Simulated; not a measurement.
**Collinear magnetic orders of EuCuBi**

Wanted: the moments of EuCuBi and the energy of each order that was tried.

Program: an electronic-structure code. Level of theory: LDA with U = 4.8 eV on Eu f; plane-wave spin-polarised DFT, collinear, default PAW files, self-consistent single point. Results are calculated unless marked as measured.

## 1. Set-up

The structure is hexagonal, space group P6_3/mmc (No. 194). The conventional cell has a = 4.668 Å, b = 4.668 Å, c = 8.587 Å, α = 90.00°, β = 90.00°, γ = 120.00°. Nearest to Eu lie 6 Bi at 3.45 Å and 6 Cu at 3.45 Å. Nearest to Cu lie 3 Bi at 2.70 Å and 6 Eu at 3.45 Å. Nearest to Bi lie 3 Cu at 2.70 Å and 6 Eu at 3.45 Å. Farther neighbours are not listed.

## 2. Run 1 (ferro ++)

A self-consistent run from these starting moments shows which magnetic state they lead to.

All moments start parallel, the simplest order.

Contents of input.yaml:

```yaml
crystal:
  lattice:
    - [4.6680521653, 0.0, 0.0]
    - [-2.3340260827, 4.0426517614, 0.0]
    - [0.0, 0.0, 8.587256]
  atoms:
    - { symbol: Eu, position: [0.0, 0.0, 0.5], spin: 7.0 }
    - { symbol: Eu, position: [0.0, 0.0, 0.0], spin: 7.0 }
    - { symbol: Cu, position: [0.33333333, 0.66666667, 0.75] }
    - { symbol: Cu, position: [0.66666667, 0.33333333, 0.25] }
    - { symbol: Bi, position: [0.66666667, 0.33333333, 0.75] }
    - { symbol: Bi, position: [0.33333333, 0.66666667, 0.25] }
magnetization:
  spin_polarized: true
kpoints:
  mp_grid: { grid: [10, 10, 6] }
hamiltonian:
  xc: lda
  hubbard:
    sites: [{ species: Eu, l: f, u_eff: 4.8 }]
    projectors: ortho-atomic
scf:
  occupations: { method: fermi_dirac, width: 0.05 }
checkpoint:
  write: ground.run
  compress: false
  write_wavefunctions: false
  write_every: 100000
```

Command:

```console
> dft run input.yaml --threads 4 --pin off --max-ram 8192MiB --backend cpu --events-out ev --progress --plain --runs-dir out
```

Numbers of over 12 decimals in the logs are rounded to 6 here.

What it wrote:

```text
Engine: dft, aarch64-unknown-linux-gnu
Pseudopotentials: kind: paw
Pseudopotential: Eu, paw, valence charge 17, recommended cutoff 420 eV (normal), Eu.paw
Pseudopotential: Cu, paw, valence charge 19, recommended cutoff 420 eV (normal), Cu.paw
Pseudopotential: Bi, paw, valence charge 15, recommended cutoff 420 eV (normal), Bi.paw
Functional definition: SPW92
  exchange = slater_x
  correlation = pw_c
Crystal: 6 atoms, lattice volume = 162.053 Å³
Basis set: ecut = 420 eV, 3179 PW (Γ)
Bands: 70, of which v1, the nominal top of the filled ones, is band 51 counted from 1 (50 counted from 0)
Symmetry: 24 space group operations
Space group: P63/mmc (ITA 194), of the structure as read, at distance tolerance 5.5e-5 Å
Magnetic group: BNS 194.263 (UNI 1493), of the structure as read, at distance tolerance 5.5e-5 Å
k-points: 56 of 600
Non-local potential: Eu, projectors of the file, l = 0: 3, l = 1: 2, l = 2: 2, l = 3: 3
Non-local potential: Cu, projectors of the file, l = 0: 3, l = 1: 2, l = 2: 3, l = 3: 1
Non-local potential: Bi, projectors of the file, l = 0: 2, l = 1: 2, l = 2: 2, l = 3: 2
PAW form: soft (Blöchl's): semilocal exchange-correlation on the pseudo side does not see the compensation charge
PAW frozen core: Eu, regenerated for the run's functional, and the local potential with it (the file was generated under x = pbe(κ = 0.804, μ = 0.219515), c = pbe(β = 0.066725))
PAW frozen core: Cu, regenerated for the run's functional, and the local potential with it (the file was generated under x = pbe(κ = 0.804, μ = 0.219515), c = pbe(β = 0.066725))
PAW frozen core: Bi, regenerated for the run's functional, and the local potential with it (the file was generated under x = pbe(κ = 0.804, μ = 0.219515), c = pbe(β = 0.066725))
PAW one-centre angular grid: Eu, 590 points (default); XC on 64 Gauss nodes
PAW one-centre angular grid: Cu, 590 points (default); XC on 64 Gauss nodes
PAW one-centre angular grid: Bi, 590 points (default); XC on 64 Gauss nodes
Initial density: superposition of atomic densities (chi_scale 0.1, normalization cell, long waves kept (reshape's long-wave potential 0.00 eV rms))
Initial wavefunctions: pseudopotential atomic-orbital guess
Functional: x = slater, c = lda
SCF iter   1: F=—  HF=-54415.472303 eV  |F-HF|=—  |Δ(HF+E_count)|=         —  Δρ=7.61e-2 (↑7.61e-2 ↓6.21e-2)  dr2=2.04e1  dr2_m=1.10e0  M=14.103 μB ∫|m|=14.334 μB  β_m=0.30  ethr=3.10e-3  ⟨swp⟩=6.2  Hψ=28189  notcnv=0  defer=49
preconditioner: auto → Kerker (q_TF=auto, 2.526 Å⁻¹)  [metal: Δε(μ)=0.015 eV  Ē_g=13.688 eV  σ=0.050 eV  W_gap=0.08  n_scr=36 (ndim 8)  ℏωp=26.4 eV  f_vac=0.000  D(μ)=2.64/eV (n_scr^D=22)]
spin=Collinear: Kerker preconditioning applied to the charge; magnetization (m = ρ↑ − ρ↓) channel mixes plain (no charge-response kernel on spin).
SCF iter   2: F=—  HF=-54415.422587 eV  |F-HF|=—  |Δ(HF+E_count)|=   4.97e-2  Δρ=3.46e-2 (↑3.46e-2 ↓2.56e-2)  dr2=2.44e0  dr2_m=4.67e-1  M=13.989 μB ∫|m|=14.169 μB  β_m=0.29  ethr=3.10e-3  ⟨swp⟩=3.4  Hψ=18388  notcnv=0  defer=8
SCF iter   3: F=—  HF=-54415.683236 eV  |F-HF|=—  |Δ(HF+E_count)|=   2.61e-1  Δρ=2.35e-2 (↑2.35e-2 ↓1.51e-2)  dr2=1.31e0  dr2_m=2.61e-1  M=14.020 μB ∫|m|=14.227 μB  β_m=0.42  ethr=2.39e-3  ⟨swp⟩=2.5  Hψ=13636  notcnv=0
SCF iter   4: F=—  HF=-54416.629921 eV  |F-HF|=—  |Δ(HF+E_count)|=   9.47e-1  Δρ=1.64e-2 (↑1.64e-2 ↓7.20e-3)  dr2=6.85e-1  dr2_m=8.99e-2  M=14.035 μB ∫|m|=14.280 μB  β_m=0.47  ethr=1.29e-3  ⟨swp⟩=3.2  Hψ=15334  notcnv=0
SCF iter   5: F=—  HF=-54416.959494 eV  |F-HF|=—  |Δ(HF+E_count)|=   3.30e-1  Δρ=2.47e-3 (↑2.47e-3 ↓2.21e-3)  dr2=5.30e-2  dr2_m=9.16e-4  M=14.032 μB ∫|m|=14.282 μB  β_m=0.50  ethr=6.71e-4  ⟨swp⟩=4.2  Hψ=19463  notcnv=0  defer=2
SCF iter   6: F=—  HF=-54416.945257 eV  |F-HF|=—  |Δ(HF+E_count)|=   1.42e-2  Δρ=2.06e-3 (↑2.06e-3 ↓1.44e-3)  dr2=1.64e-2  dr2_m=1.38e-3  M=14.028 μB ∫|m|=14.270 μB  β_m=0.75  ethr=5.20e-5  ⟨swp⟩=3.7  Hψ=13026  notcnv=0  defer=6
SCF iter   7: F=—  HF=-54416.954420 eV  |F-HF|=—  |Δ(HF+E_count)|=   9.16e-3  Δρ=6.77e-4 (↑6.77e-4 ↓5.94e-4)  dr2=3.28e-3  dr2_m=3.79e-5  M=14.027 μB ∫|m|=14.264 μB  β_m=0.77  ethr=1.61e-5  ⟨swp⟩=2.1  Hψ=11635  notcnv=0  defer=2
SCF iter   8: F=—  HF=-54416.954241 eV  |F-HF|=—  |Δ(HF+E_count)|=   1.79e-4  Δρ=2.82e-4 (↑2.82e-4 ↓2.30e-4)  dr2=4.65e-4  dr2_m=2.27e-6  M=14.026 μB ∫|m|=14.263 μB  β_m=0.89  ethr=3.22e-6  ⟨swp⟩=2.0  Hψ=11632  notcnv=0
SCF iter   9: F=—  HF=-54416.954178 eV  |F-HF|=—  |Δ(HF+E_count)|=   6.26e-5  Δρ=9.15e-5 (↑9.15e-5 ↓3.72e-5)  dr2=3.32e-5  dr2_m=2.18e-6  M=14.026 μB ∫|m|=14.263 μB  β_m=0.94  ethr=4.56e-7  ⟨swp⟩=2.2  Hψ=11930  notcnv=0
Initial density: handed on by an earlier stage of this run
iter 1 solved again at ethr=3.51e-8 eV; its pass at ethr=9.80e-7 eV (dr2=3.58e-5 eV) is discarded
SCF iter   1: F=—  HF=-54416.954196 eV  |F-HF|=—  |Δ(HF+E_count)|=         —  Δρ=3.73e-5 (↑3.66e-5 ↓3.73e-5)  dr2=1.93e-5  dr2_m=5.41e-8  M=14.026 μB ∫|m|=14.263 μB  ethr=3.51e-8  ⟨swp⟩=2.6  Hψ=61552  notcnv=0
iteration 1: the SCF starts in the orbital order of the open f shells that the search before it chose, by its bands or by converging an SCF in each of two, with that order's moments; no other order was found more than 0.2 meV higher (one found slightly lower counts as degenerate)
preconditioner: auto → Kerker (q_TF=auto, 2.526 Å⁻¹)  [metal: Δε(μ)=0.042 eV  Ē_g=14.660 eV  σ=0.050 eV  W_gap=0.21  n_scr=36 (ndim 8)  ℏωp=26.4 eV  f_vac=0.000  D(μ)=0.49/eV (n_scr^D=2)]
spin=Collinear: Kerker preconditioning applied to the charge; magnetization (m = ρ↑ − ρ↓) channel mixes plain (no charge-response kernel on spin).
SCF iter   2: F=—  HF=-54416.954216 eV  |F-HF|=—  |Δ(HF+E_count)|=   2.00e-5  Δρ=1.59e-4 (↑1.59e-4 ↓1.21e-4)  dr2=9.33e-5  dr2_m=2.93e-6  M=14.025 μB ∫|m|=14.262 μB  β_m=0.30  ethr=1.89e-8  ⟨swp⟩=2.2  Hψ=13566  notcnv=0
SCF iter   3: F=—  HF=-54416.954199 eV  |F-HF|=—  |Δ(HF+E_count)|=   1.67e-5  Δρ=4.08e-5 (↑4.08e-5 ↓2.83e-5)  dr2=7.58e-6  dr2_m=2.14e-7  M=14.026 μB ∫|m|=14.262 μB  β_m=0.29  ethr=1.89e-8  ⟨swp⟩=2.0  Hψ=13552  notcnv=0
SCF iter   4: F=—  HF=-54416.954197 eV  |F-HF|=—  |Δ(HF+E_count)|=   1.95e-6  Δρ=2.23e-5 (↑2.23e-5 ↓1.65e-5)  dr2=5.33e-6  dr2_m=4.77e-8  M=14.026 μB ∫|m|=14.262 μB  β_m=0.38  ethr=7.43e-9  ⟨swp⟩=2.0  Hψ=9919  notcnv=0
SCF iter   5: F=—  HF=-54416.954196 eV  |F-HF|=—  |Δ(HF+E_count)|=   1.05e-6  Δρ=1.56e-5 (↑1.56e-5 ↓9.99e-6)  dr2=2.53e-6  dr2_m=3.15e-8  M=14.026 μB ∫|m|=14.262 μB  β_m=0.45  ethr=5.23e-9  ⟨swp⟩=1.0  Hψ=7840  notcnv=0
SCF iter   6: F=—  HF=-54416.954196 eV  |F-HF|=—  |Δ(HF+E_count)|=   7.63e-7  Δρ=7.32e-6 (↑7.32e-6 ↓6.74e-6)  dr2=5.98e-7  dr2_m=9.88e-10  M=14.026 μB ∫|m|=14.263 μB  β_m=0.73  ethr=2.48e-9  ⟨swp⟩=2.4  Hψ=11287  notcnv=0
SCF iter   7: F=-54416.954195 eV  HF=-54416.954195 eV  |F-HF|=2.67e-8  |Δ(HF+E_count)|=   1.90e-7  Δρ=2.13e-6 (↑2.13e-6 ↓1.73e-6)  dr2=5.33e-8  dr2_m=4.73e-10  M=14.026 μB ∫|m|=14.263 μB  ethr=9.80e-11  ⟨swp⟩=2.0  Hψ=21121  notcnv=0
SCF 1 converged in 7 iterations: F = -54416.954195 eV  dr2 = 5.33e-8
  greatest PAW one-centre occupation: 1.000 electrons in one spin orbital (limit 2), on the Cu atom at site 3 (counted from 0), in its partial waves of l = 0
SCF converged after 16 iterations (9 of them in the search for the orbital order of the open f shells)
Magnetization: 14.0255 μB (58.0128 up, 43.9872 down)
Absolute magnetization: 14.2652 μB (∫|ρ↑−ρ↓|, with the PAW one-centre terms)
Spin contamination: 0.0325 ħ² per cell (⟨S²⟩ above its minimum at these occupations)
Per-site moments (μB) at R_I (Å): [(6.946562, 1.421323), (6.946562, 1.421323), (-0.014466, 1.111729), (-0.014466, 1.111729), (-0.025429, 1.111729), (-0.025429, 1.111729)]
Free energy (F): -54416.954195 eV
Harris-Foulkes:  -54416.954195 eV  (|F-HF|=2.67e-8)
Internal energy: -54416.950081 eV  (E = F + TS)
E sigma→0 (E₀):  -54416.952138 eV
Entropy (-TS):   -0.004115 eV (-0.686 meV/atom)
Fermi energy:    11.272301 eV
--- Per-component energies (eV) ---
  E_band       = -1112.722758
  E_kinetic    = 1909.287011
  E_local      = -17660.572925  (includes V_loc(G=0)·N_el)
  E_nonlocal   = 2900.805073
  E_hartree    = 7329.580362
  E_xc         = -823.633791
  E_vxc        = -916.903582  (∫ρ·V_xc dr)
  E_hubbard    = 0.249305  (on-site DFT+U / exact-exchange correction)
  E_vhub       = -32.926924  (the Hubbard potential's part of the band-sum identity)
  E_paw        = -36292.390209  (= ΣΔE_a)
  E_vpaw       = -1971.570431  (= ΣTr[D̂ρ^β])
  E_aug_tail   = -0.000625  (compensation charges beyond the density's cutoff)
  E_ewald      = -11783.433609
  E_core_change = 3.159327  (= ΣΔE_core)
  E_smearing   = -0.004115  (= −TS)
  E_closure    = 0.000000  (closes the sum)
  Σ components = -54416.954195   (vs F -54416.954195, Δ=0.00e0)
Occupation matrices written to <dir>
```

Wall time 58 s (4 threads of Arm Neoverse V1, shared host); peak memory 1.4 GiB.

Reading the cycles: dr2 is the Hartree energy of the density residual (eV), the measure of convergence; HF is the Harris–Foulkes estimate of the energy, which meets the free energy F at convergence.

Site moment by atom:

| atom | site moment (μB) |
| --- | --- |
| Eu1 | 6.95 |
| Eu2 | 6.95 |
| Cu3 | -0.01 |
| Cu4 | -0.01 |
| Bi5 | -0.03 |
| Bi6 | -0.03 |

The run ends ferromagnetic, with moments up to 6.95 μB.

## 3. Order 2, typed as antiferro +−

Now an order with opposed moments, at the same cutoff and smearing.

Edit input.yaml of step 2 so:

```diff
@@ -7,3 +7,3 @@
     - { symbol: Eu, position: [0.0, 0.0, 0.5], spin: 7.0 }
-    - { symbol: Eu, position: [0.0, 0.0, 0.0], spin: 7.0 }
+    - { symbol: Eu, position: [0.0, 0.0, 0.0], spin: -7.0 }
     - { symbol: Cu, position: [0.33333333, 0.66666667, 0.75] }
```

What it wrote:

```text
[...]
Crystal: 6 atoms, lattice volume = 162.053 Å³
Basis set: ecut = 420 eV, 3179 PW (Γ)
Bands: 70, of which v1, the nominal top of the filled ones, is band 51 counted from 1 (50 counted from 0)
Symmetry: 12 space group operations
[...]
k-points: 72 of 600
[...]
Starting magnetic order: altermagnet, g-wave, bulk spin-momentum locking; spin-degenerate planes through Γ normal to [0 0 1], [1 -1 0], [1 2 0], [2 1 0] of the run's lattice
[...]
SCF iter   1: F=—  HF=-54415.448952 eV  |F-HF|=—  |Δ(HF+E_count)|=         —  Δρ=6.94e-2 (↑6.94e-2 ↓6.94e-2)  dr2=2.04e1  dr2_m=1.10e0  M=0.000 μB ∫|m|=14.165 μB  β_m=0.30  ethr=3.10e-3  ⟨swp⟩=6.0  Hψ=35670  notcnv=0  defer=102
[...]
SCF iter   9: F=-54416.955872 eV  HF=-54416.955873 eV  |F-HF|=6.76e-8  |Δ(HF+E_count)|=   1.54e-8  Δρ=4.28e-6 (↑4.28e-6 ↓1.30e-6)  dr2=4.67e-8  dr2_m=6.08e-9  M=-0.000 μB ∫|m|=14.307 μB  ethr=9.80e-11  ⟨swp⟩=3.2  Hψ=23533  notcnv=0
SCF 1 converged in 9 iterations: F = -54416.955872 eV  dr2 = 4.67e-8
[...]
SCF converged after 18 iterations (9 of them in the search for the orbital order of the open f shells)
Magnetization: -0.0000 μB (51.0000 up, 51.0000 down)
Absolute magnetization: 14.3145 μB (∫|ρ↑−ρ↓|, with the PAW one-centre terms)
[...]
Per-site moments (μB) at R_I (Å): [(6.959541, 1.421323), (-6.959558, 1.421323), (1.067157985464287e-6, 1.111729), (1.0671579859311845e-6, 1.111729), (6.75203861386713e-7, 1.111729), (6.752038606620016e-7, 1.111729)]
Free energy (F): -54416.955872 eV
[...]
Internal energy: -54416.950941 eV  (E = F + TS)
E sigma→0 (E₀):  -54416.953407 eV
Entropy (-TS):   -0.004932 eV (-0.822 meV/atom)
Fermi energy:    11.300295 eV
[...]
Occupation matrices written to <dir>
```

Elapsed: 76 s, on 4 threads; peak memory 1.6 GiB.

Site moment by atom:

| atom | site moment (μB) |
| --- | --- |
| Eu1 | 6.96 |
| Eu2 | -6.96 |
| Cu3 | 0.00 |
| Cu4 | 0.00 |
| Bi5 | 0.00 |
| Bi6 | 0.00 |

The run ends antiferromagnetic, with moments up to 6.96 μB, 0.280 meV an atom below the first run in free energy.

## 4. Start 3: antiferro q=(0,1/2,0) +−−+

Wavevectors q are in fractions of the reciprocal vectors of the first cell as typed.

This order needs a doubled cell of 12 atoms.

input.yaml, the sections that differ from step 3:

```yaml
crystal:
  lattice:
    - [4.6680521653, 0.0, 0.0]
    - [-4.6680521654, 8.0853035228, 0.0]
    - [0.0, 0.0, 8.587256]
  atoms:
    - { symbol: Eu, position: [0.0, 0.0, 0.5], spin: 7.0 }
    - { symbol: Eu, position: [0.0, 0.5, 0.5], spin: -7.0 }
    - { symbol: Eu, position: [0.0, 0.0, 0.0], spin: -7.0 }
    - { symbol: Eu, position: [0.0, 0.5, 0.0], spin: 7.0 }
    - { symbol: Cu, position: [0.33333333, 0.333333335, 0.75] }
    - { symbol: Cu, position: [0.33333333, 0.833333335, 0.75] }
    - { symbol: Cu, position: [0.66666667, 0.166666665, 0.25] }
    - { symbol: Cu, position: [0.66666667, 0.666666665, 0.25] }
    - { symbol: Bi, position: [0.66666667, 0.166666665, 0.75] }
    - { symbol: Bi, position: [0.66666667, 0.666666665, 0.75] }
    - { symbol: Bi, position: [0.33333333, 0.333333335, 0.25] }
    - { symbol: Bi, position: [0.33333333, 0.833333335, 0.25] }
kpoints:
  mp_grid: { grid: [10, 5, 6] }
# magnetization, hamiltonian, scf, checkpoint: as in step 3
```

What it wrote:

```text
Engine: dft, aarch64-unknown-linux-gnu
Pseudopotentials: kind: paw
Pseudopotential: Eu, paw, valence charge 17, recommended cutoff 420 eV (normal), Eu.paw
Pseudopotential: Cu, paw, valence charge 19, recommended cutoff 420 eV (normal), Cu.paw
Pseudopotential: Bi, paw, valence charge 15, recommended cutoff 420 eV (normal), Bi.paw
Functional definition: SPW92
  exchange = slater_x
  correlation = pw_c
Crystal: 12 atoms, lattice volume = 324.106 Å³
Basis set: ecut = 420 eV, 6341 PW (Γ)
[...]
preconditioner: auto → Kerker (q_TF=auto, 2.526 Å⁻¹)  [metal: Δε(μ)=0.011 eV  Ē_g=14.473 eV  σ=0.050 eV  W_gap=0.05  n_scr=86 (ndim 8)  ℏωp=26.4 eV  f_vac=0.000  D(μ)=1.15/eV (n_scr^D=4)]
spin=Collinear: Kerker preconditioning applied to the charge; magnetization (m = ρ↑ − ρ↓) channel mixes plain (no charge-response kernel on spin).
SCF iter   2: F=—  HF=-108833.905321 eV  |F-HF|=—  |Δ(HF+E_count)|=         —  Δρ=6.94e-5 (↑6.94e-5 ↓6.31e-5)  dr2=4.66e-5  dr2_m=3.41e-6  M=0.000 μB ∫|m|=28.450 μB  β_m=0.30  ethr=7.58e-10  ⟨swp⟩=4.0  Hψ=50216  notcnv=0  defer=2
Mixer restart at iter 2: flushing history
Error: SIGTERM received: cancelled by the caller after 2 completed SCF iterations
```

Wall time 6.4 min (4 threads); peak memory 4.9 GiB.

The run was cut off at its time limit.

The program's message: “Error: SIGTERM received: cancelled by the caller after 2 completed SCF iterations”

## 5. Order 4, typed as antiferro q=(0,1/2,1/2) +−+−

This order needs a doubled cell of 12 atoms.

input.yaml, the sections that differ from step 4:

```yaml
crystal:
  lattice:
    - [4.6680521653, 0.0, 0.0]
    - [-4.6680521654, 8.0853035228, 0.0]
    - [-2.3340260827, 4.0426517614, 8.587256]
  atoms:
    - { symbol: Eu, position: [0.0, 0.75, 0.5], spin: 7.0 }
    - { symbol: Eu, position: [0.0, 0.25, 0.5], spin: -7.0 }
    - { symbol: Eu, position: [0.0, 0.0, 0.0], spin: 7.0 }
    - { symbol: Eu, position: [0.0, 0.5, 0.0], spin: -7.0 }
    - { symbol: Cu, position: [0.33333333, 0.958333335, 0.75] }
    - { symbol: Cu, position: [0.33333333, 0.458333335, 0.75] }
    - { symbol: Cu, position: [0.66666667, 0.041666665, 0.25] }
    - { symbol: Cu, position: [0.66666667, 0.541666665, 0.25] }
    - { symbol: Bi, position: [0.66666667, 0.791666665, 0.75] }
    - { symbol: Bi, position: [0.66666667, 0.291666665, 0.75] }
    - { symbol: Bi, position: [0.33333333, 0.208333335, 0.25] }
    - { symbol: Bi, position: [0.33333333, 0.708333335, 0.25] }
kpoints:
  mp_grid: { grid: [10, 5, 10] }
# magnetization, hamiltonian, scf, checkpoint: as in step 4
```

What it wrote:

```text
Engine: dft, aarch64-unknown-linux-gnu
Pseudopotentials: kind: paw
Pseudopotential: Eu, paw, valence charge 17, recommended cutoff 420 eV (normal), Eu.paw
Pseudopotential: Cu, paw, valence charge 19, recommended cutoff 420 eV (normal), Cu.paw
Pseudopotential: Bi, paw, valence charge 15, recommended cutoff 420 eV (normal), Bi.paw
Functional definition: SPW92
  exchange = slater_x
  correlation = pw_c
Crystal: 12 atoms, lattice volume = 324.106 Å³
Basis set: ecut = 420 eV, 6339 PW (Γ)
[...]
SCF iter   5: F=—  HF=-108833.891717 eV  |F-HF|=—  |Δ(HF+E_count)|=   4.84e-1  Δρ=2.57e-3 (↑2.57e-3 ↓2.40e-3)  dr2=9.48e-2  dr2_m=4.45e-3  M=0.000 μB ∫|m|=28.565 μB  β_m=0.51  ethr=5.81e-4  ⟨swp⟩=7.7  Hψ=74728  notcnv=0  defer=25
SCF iter   6: F=—  HF=-108833.877401 eV  |F-HF|=—  |Δ(HF+E_count)|=   1.43e-2  Δρ=1.92e-3 (↑1.92e-3 ↓1.90e-3)  dr2=3.27e-2  dr2_m=4.02e-3  M=0.000 μB ∫|m|=28.533 μB  β_m=0.75  ethr=4.65e-5  ⟨swp⟩=4.2  Hψ=44725  notcnv=0  defer=13
SCF iter   7: F=—  HF=-108833.907462 eV  |F-HF|=—  |Δ(HF+E_count)|=   3.01e-2  Δρ=1.16e-3 (↑9.09e-4 ↓1.16e-3)  dr2=1.12e-2  dr2_m=3.87e-4  M=0.000 μB ∫|m|=28.509 μB  β_m=0.72  ethr=1.60e-5  ⟨swp⟩=3.6  Hψ=50506  notcnv=0  defer=11
```

It took 6.5 min on 4 threads; peak memory 6.7 GiB.

Residual by cycle:

cycle, log10 residual and a bar from the least value:
```
        1        1.6 ##############################
        2        0.6 ######################
        3        0.4 ####################
        4        0.1 #################
        5       -1.0 ########
        6       -1.5 ####
        7       -2.0
```

The run was cut off at its time limit.

After 7 cycles the residual stands at 0.011.

[end of part 1 of 2]

[Logs and program files are shortened in this print: banners, set-up blocks, solver, clock and traceback lines can be left out without a mark of their own.]

[Logs are printed without paths, hosts, clocks, repeated set-up lines and the standing remarks that a program may print on its own settings, such as how far it seeks lower states.]

[Hosts, paths, dates, database ids (printed as entryN), source tags and the programs' standing remarks are cut or masked in the printed files.]

[Where a cell is said to come from a database of computed structures, the database is the Materials Project.]
